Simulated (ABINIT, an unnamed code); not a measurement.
# A GW chain in ABINIT: AlGaN2 (P3m1), part 3 of 3

Aim: the G0W0 gap of AlGaN2 (P3m1) on LDA, step by step.

ABINIT 10.8.3.22 (patched build); LDA and many-body steps on it, plane waves. Known limits of the many-body steps: not at the basis limit; exchange with frozen shells missing; no spin-orbit coupling; coarse k mesh.

So far. Step 3 (Bands along the symmetry lines): The gap is 2.921 eV, as in the run before at this level. Step 4 (Empty states on the mesh, 3×3×2 mesh, 38 bands): On this mesh the gap is 2.921 eV.

### Step 5. Screening, 3×3×2 mesh, 34 bands, screening to 98 eV

The RPA dielectric matrix is built and inverted for each q.

This step: RPA screening on LDA, plane waves, norm-conserving pseudopotentials.

Contents of run.abi:

```
acell 3*1.0 Angstrom
rprim 
  3.145282644058 -0.000000000015 0.000000000000
  -1.572641322016 2.723894671844 0.000000000000
  0.000000000000 0.000000000000 5.096893730000
ntypat 3
znucl 13 31 7
natom 4
typat 1 2 3 3
xred 
  0.000000000000 0.000000000000 0.999263770000
  0.666666666667 0.333333333333 0.497174210000
  0.666666666667 0.333333333333 0.111803640000
  0.000000000000 0.000000000000 0.628158390000
pp_dirpath "pseudos"
pseudos "Al.upf, Ga.upf, N.upf"
ecut 36
ngkpt 3 3 2
nshiftk 1
shiftk 0 0 0
kptopt 1
chksymbreak 0
istwfk *1
occopt 1
irdwfk 1
optdriver 3
nband 34
ecuteps 3.6
inclvkb 2
awtr 1
symchi 1
indata_prefix "in"
outdata_prefix "out"
tmpdata_prefix "tmp"
```

Run with:

```bash
> abinit run.abi > log
```

Numbers of over 12 decimals in the logs are rounded to 6 here.

What it wrote:

```text
.Version 10.8.3.22 of ABINIT. v10.8.2 released Aug 2026.

 Symmetries : space group P3 m 1 (#156); Bravais hP (primitive hexag.)
[... echo of the input left out ...]
== DATASET  1 ==================================================================
-   mpi_nproc: 1, omp_nthreads: -1 (-1 if OMP is not activated)

--- !DatasetInfo
iteration_state: {dtset: 1, }
dimensions: {natom: 4, nkpt: 6, mband: 34, nsppol: 1, nspinor: 1, nspden: 1, mpw: 3066, }
cutoff_energies: {ecut:  36.0, pawecutdg:  -1.0, }
electrons: {nelect:   2.60000000E+01, charge:   0.00000000E+00, occopt:   1.00000000E+00, tsmear:   1.00000000E-02, }

 SCREENING: Calculation of the susceptibility and dielectric matrices

 Based on a program developped by R.W. Godby, V. Olevano, G. Onida, and L. Reining.
 Incorporated in ABINIT by V. Olevano, G.-M. Rignanese, and M. Torrent.
.Using double precision arithmetic ; gwpc =  8

[... cell and pseudopotentials left out ...]
--------------------------------------------------------------------------------

 ==== K-mesh for the wavefunctions ====
 Number of points in the irreducible wedge :     6
[... list of points left out ...]
 Together with  6 symmetry operations and time-reversal symmetry
 yields    18 points in the full Brillouin Zone.

 ==== Q-mesh for the screening function ====
 Number of points in the irreducible wedge :     6
[... list of points left out ...]
 Together with  6 symmetry operations and time-reversal symmetry
 yields    18 points in the full Brillouin Zone.

 setmesh: FFT mesh size selected  =    20x   20x   36
          total number of points  =        14400

 vcoul_init : cutoff-mode = AUXILIARY_FUNCTION
 q-points for optical limit:   1
     1)      0.000010    0.000020    0.000030

- screening: taking advantage of time-reversal symmetry
- Maximum band index for partially occupied states nbvw = 13
- Remaining bands to be divided among processors   nbcw = 21
- Number of bands treated by each node ~21

 Number of electrons calculated from density =   26.0000; Expected =   26.0000
 average of density, n =  0.088231
 r_s =    1.3935
 omega_plasma =   28.6527 [eV]

 calculating chi0 at frequencies [eV] :
  1    0.000000E+00    0.000000E+00
  2    0.000000E+00    2.865274E+01

--------------------------------------------------------------------------------
  q-point number  1        q = ( 0.000000, 0.000000, 0.000000) [r.l.u.]
--------------------------------------------------------------------------------
[... chi0 elements left out ...]
 For q-point:  0.000010 0.000020 0.000030
  dielectric constant =   6.6069
  dielectric constant without local fields =   7.0968

  Average fulfillment of the sum rule on Im[epsilon] for q-point    1 :     30.03  [%]
[... wings left out ...]
  q-point number  2        q = ( 0.333333, 0.000000, 0.000000) [r.l.u.]
--------------------------------------------------------------------------------
[... chi0 elements left out ...]
  Average fulfillment of the sum rule on Im[epsilon] for q-point    2 :     38.01  [%]

 [... 4 further q-points ...]
```

Numbers from this step:

```
ε∞ with local fields, on this mesh, along the program's q direction : 6.607
the same without local fields                                       : 7.097
plasma frequency                                                    : 28.65 eV
plane waves in the screening matrix                                 : 99
```

Local fields lower ε∞ by 7 %. On a Γ-centred mesh this coarse the value itself is usually too large, while a short band sum pulls it down.

### Step 6. Self-energy, 3×3×2 mesh, 34 bands, screening to 98 eV

The self-energy is evaluated for the states that the input lists, and the levels follow from it, in one-shot runs by the linearised quasiparticle equation.

This step: G0W0 on LDA, plane waves, norm-conserving pseudopotentials.

run.abi, as its differences from that of step 5:

```diff
@@ -25,8 +25,15 @@
 irdwfk 1
-optdriver 3
+optdriver 4
 nband 34
+gwcalctyp 0
+ecutsigx 36
+symsigma 1
+nkptgw 1
+kptgw 
+  0.0000000000 0.0000000000 0.0000000000
+bdgw 
+  12 15
 ecuteps 3.6
-inclvkb 2
-awtr 1
-symchi 1
+irdscr 1
+ppmodel 1
 indata_prefix "in"
```

Run with:

```bash
> abinit run.abi > log
```

What it wrote:

```text
.Version 10.8.3.22 of ABINIT. v10.8.2 released Aug 2026.

 Symmetries : space group P3 m 1 (#156); Bravais hP (primitive hexag.)
[... echo of the input left out ...]
== DATASET  1 ==================================================================
-   mpi_nproc: 1, omp_nthreads: -1 (-1 if OMP is not activated)

--- !DatasetInfo
iteration_state: {dtset: 1, }
dimensions: {natom: 4, nkpt: 6, mband: 34, nsppol: 1, nspinor: 1, nspden: 1, mpw: 3066, }
cutoff_energies: {ecut:  36.0, pawecutdg:  -1.0, }
electrons: {nelect:   2.60000000E+01, charge:   0.00000000E+00, occopt:   1.00000000E+00, tsmear:   1.00000000E-02, }

 SIGMA: Calculation of the GW corrections

 Based on a program developped by R.W. Godby, V. Olevano, G. Onida, and L. Reining.
 Incorporated in ABINIT by V. Olevano, G.-M. Rignanese, and M. Torrent.
.Using double precision arithmetic ; gwpc =  8

[... cell and pseudopotentials left out ...]
--------------------------------------------------------------------------------

 ==== K-mesh for the wavefunctions ====
 Number of points in the irreducible wedge :     6
[... list of points left out ...]
 Together with  6 symmetry operations and time-reversal symmetry
 yields    18 points in the full Brillouin Zone.

 ==== Q-mesh for screening function ====
 Number of points in the irreducible wedge :     6
[... list of points left out ...]
 Together with  6 symmetry operations and time-reversal symmetry
 yields    18 points in the full Brillouin Zone.

 vcoul_init : cutoff-mode = AUXILIARY_FUNCTION
 q-points for optical limit:   1
     1)      0.000010    0.000020    0.000030
 setmesh: FFT mesh size selected  =    27x   27x   54
          total number of points  =        39366

 Number of electrons calculated from density =   26.0000; Expected =   26.0000
 average of density, n =  0.088231
 r_s =    1.3935
 omega_plasma =   28.6527 [eV]

 === KS Band Gaps ===
  >>>> For spin  1
   Minimum direct gap =   2.9210 [eV], located at k-point      :   0.0000  0.0000  0.0000
   Fundamental gap    =   2.9210 [eV], Top of valence bands at :   0.0000  0.0000  0.0000
                                       Bottom of conduction at :   0.0000  0.0000  0.0000
 SIGMA fundamental parameters:
 PLASMON POLE MODEL  1
 number of plane-waves for SigmaX                 3027
 number of plane-waves for SigmaC and W             99
 number of plane-waves for wavefunctions          3027
 number of bands                                    34
 number of independent spin polarizations            1
 number of spinorial components                      1
 number of k-points in IBZ                           6
 number of q-points in IBZ                           6
 number of symmetry operations                       6
 number of k-points in BZ                           18
 number of q-points in BZ                           18
 number of frequencies for dSigma/dE                 9
 frequency step for dSigma/dE [eV]                0.25
 number of omega for Sigma on real axis              0
 max omega for Sigma on real axis  [eV]           0.00
 zcut for avoiding poles [eV]                     0.10

 EPSILON^-1 parameters (SCR file):
 dimension of the eps^-1 matrix on file             99
 dimension of the eps^-1 matrix used                99
 number of plane-waves for wavefunctions          3027
 number of bands                                    34
 number of q-points in IBZ                           6
 number of frequencies                               2
 number of real frequencies                          1
 number of imag frequencies                          1

 matrix elements of self-energy operator (all in [eV])

 Perturbative Calculation

--- !SelfEnergy_ee
iteration_state: {dtset: 1, }
kpoint     : [   0.000,    0.000,    0.000, ]
spin       : 1
KS_gap     :    2.921
QP_gap     :    3.799
Delta_QP_KS:    0.878
data: !SigmaeeData |
     Band     E0 <VxcDFT>   SigX SigC(E0)      Z dSigC/dE  Sig(E)    E-E0       E
       12   5.381 -17.816 -21.198   4.000   0.795  -0.258 -17.324   0.492   5.873
       13   5.381 -17.816 -21.198   4.000   0.795  -0.258 -17.324   0.492   5.873
       14   8.302 -13.907  -9.027  -3.207   0.819  -0.221 -12.537   1.370   9.672
       15  10.864 -12.213  -6.717  -3.676   0.830  -0.205 -10.703   1.510  12.375

== END DATASET(S) ==============================================================
================================================================================

 -outvars: echo values of variables after computation  --------
           etotal      0.0000000000E+00
            nband          34
             nkpt           6
          spgroup         156
 [... the other variables as echoed above ...]

 Calculation completed.
```

Numbers from this step:

| Quantity | Value |
| --- | --- |
| G0W0 gap on the points computed | 3.799 eV |
| starting gap on the mesh | 2.921 eV |
| k of the valence top | 0, 0, 0 |
| k of the conduction bottom | 0, 0, 0 |
| Z at the valence top | 0.795 |
| Z at the conduction bottom | 0.819 |
| least direct G0W0 gap on the computed points | 3.799 eV |

The gap on the mesh goes from 2.92 eV to 3.80 eV, a correction of +0.88 eV.

Limits: finite bands, cutoff and mesh; exchange with frozen shells missing; no spin-orbit coupling; coarse k mesh. v1 is the top filled band, c1 the lowest empty one. Levels before and after the correction, in eV, zero at the valence-band top of each column:

|  | conduction bottom | valence top |
| --- | --- | --- |
| Kohn-Sham | 2.92 | 0.00 |
| G0W0 | 3.80 | 0.00 |

|  | level | energy (eV) |
| --- | --- | --- |
| Kohn-Sham | Γ v2-v1 | 0.000 |
| Kohn-Sham | Γ c1 | 2.921 |
| Kohn-Sham | Γ c2 | 5.483 |
| G0W0 | Γ v2-v1 | 0.000 |
| G0W0 | Γ c1 | 3.799 |
| G0W0 | Γ c2 | 6.502 |

### Step 8. Outcome

```
LDA gap              : 2.92 eV, direct
G0W0 gap on the mesh : 3.80 eV
GW settings          : 3×3×2 mesh, 34 bands, screening to 98 eV, Godby-Needs plasmon pole
known limits         : not at the basis limit; exchange with frozen shells missing; no spin-orbit coupling; coarse k mesh
```

What this shows: G0W0 moves the gap on the mesh from 2.92 eV to 3.80 eV (+0.88 eV), with Z of 0.80 and 0.82 at the edges. Local fields lower the RPA ε∞ on this mesh from 7.10 to 6.61; a Γ-centred mesh this coarse tends to raise both, most where the direct gap is narrow, while a short band sum lowers them. Only 1 of the mesh's irreducible points was corrected, so a valley elsewhere could overtake. The dearest step here is «bands along the symmetry lines». Bands and cutoff are finite, so the gap is not at the basis limit. The miss can reach some tenths of an eV and take either sign; the mesh is an error of its own. In the G0W0 run levels were corrected at 1 k point alone, so a gap called «on the mesh» is the least over those, and an edge elsewhere would be missed. The 3×3×2 mesh is coarse for this cell, which bears on the long-range parts of exchange and screening. The norm-conserving file of at least one element keeps a d shell over frozen s and p shells of the same row. Exchange with those shells is missing from the self-energy, an error of 0.3 to 0.9 eV in cases checked, whose sign depends on which edge lies on those atoms. The many-body steps are scalar-relativistic: spin-orbit coupling is not in them.

[Paths, hosts, dates, memory and timing lines, banners, echoed tables and standing remarks are left out of the program output.]

[Logs are printed without paths, hosts, clocks, repeated set-up lines and the standing remarks that a program may print on its own settings, such as how far it seeks lower states.]

[Runs of the session that timed out or met a known fault of the program may be left out.]

[Hosts, paths, dates, database ids (printed as entryN), source tags and the programs' standing remarks are cut or masked in the printed files.]

[G0W0 gaps are taken among the corrected bands and points alone; a level outside them can change the order at an edge.]

[Where the unnamed code stands beside ABINIT at settings called matched, ABINIT's density can come from a denser mesh and the files from another edition; pairs whose starting gaps differed by over 0.03 eV were left out, so agreement reads better than it is.]
